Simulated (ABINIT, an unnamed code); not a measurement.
Two runs on Li3OCl (Pm-3m).

Symmetry: Pm-3m, No. 221, cubic system. Conventional cell: a = 3.908 Å, b = 3.908 Å, c = 3.908 Å, α = 90.00°, β = 90.00°, γ = 90.00°. Nearest to Li lie 2 O at 1.95 Å and 8 Li at 2.76 Å and 4 Cl at 2.76 Å. Nearest to Cl lie 12 Li at 2.76 Å. Nearest to O lie 6 Li at 1.95 Å. Farther neighbours and most contacts between anions are not listed.

```
Li Cl O
1.0
     3.90834    0.00000    0.00000
     0.00000    3.90834    0.00000
     0.00000    0.00000    3.90834
Li Cl O
3 1 1
Direct
  0.00000 0.50000 0.50000
  0.50000 0.00000 0.50000
  0.50000 0.50000 0.00000
  0.00000 0.00000 0.00000
  0.50000 0.50000 0.50000
```

The cell and positions are those that the Materials Project relaxed with its own functionals (PBE, PBE+U or r2SCAN), kept fixed.

The first (ABINIT, G0W0 on PBEsol, norm-conserving files, 4×4×4 mesh, 66 bands, screening to 114.3 eV, Godby-Needs plasmon pole) moved the gap on the mesh from 4.61 eV to 6.71 eV.

Question: What gap does the second give (ABINIT, G0W0 on PBEsol, norm-conserving files, 4×4×4 mesh, 66 bands, screening to 114.3 eV, von der Linden-Horsch plasmon pole)?

6.80 eV, that is +0.09 eV from the first. These two treatments agree here; that need not hold for other pole counts or grids.

In the G0W0 run levels were corrected at 2 k points alone, so a gap called «on the mesh» is the least over those, and an edge elsewhere would be missed.

The 4×4×4 mesh is coarse for this cell, which bears on the long-range parts of exchange and screening.

Wall times in the study that this comes from, which may hold more runs than are used here (ABINIT, PBEsol, Li3ClO, 5 atoms, cutoff 36 Ha), all on 4 MPI ranks of Intel Xeon Platinum 8259CL at 2.50GHz (Skylake/Cascade Lake), shared host:

| run | k-mesh | bands | screening cutoff | frequencies | runs | wall time |
| --- | --- | --- | --- | --- | --- | --- |
| SCF | 6×6×6 | – | – | – | 1 | 28 s |
| states at fixed density | 4×4×4 | 154 | – | – | 1 | 3 min |
| screening | 4×4×4 | 66 | 4.2 Ha | plasmon pole | 1 | 33 s |
| G0W0 self-energy | 4×4×4 | 66 | 4.2 Ha | plasmon pole | 2 | 13 to 15 s each |

Each time is that of one step. Some steps read the files of earlier runs, which need not all be listed here.

[Paths, hosts, dates, memory and timing lines, banners, echoed tables and standing remarks are left out of the program output.]

[Logs are printed without paths, hosts, clocks, repeated set-up lines and the standing remarks that a program may print on its own settings, such as how far it seeks lower states.]

[Runs of the session that timed out or met a known fault of the program may be left out.]

[Hosts, paths, dates, database ids (printed as entryN), source tags and the programs' standing remarks are cut or masked in the printed files.]

[G0W0 gaps are taken among the corrected bands and points alone; a level outside them can change the order at an edge.]

[Where the unnamed code stands beside ABINIT at settings called matched, ABINIT's density can come from a denser mesh and the files from another edition; pairs whose starting gaps differed by over 0.03 eV were left out, so agreement reads better than it is.]
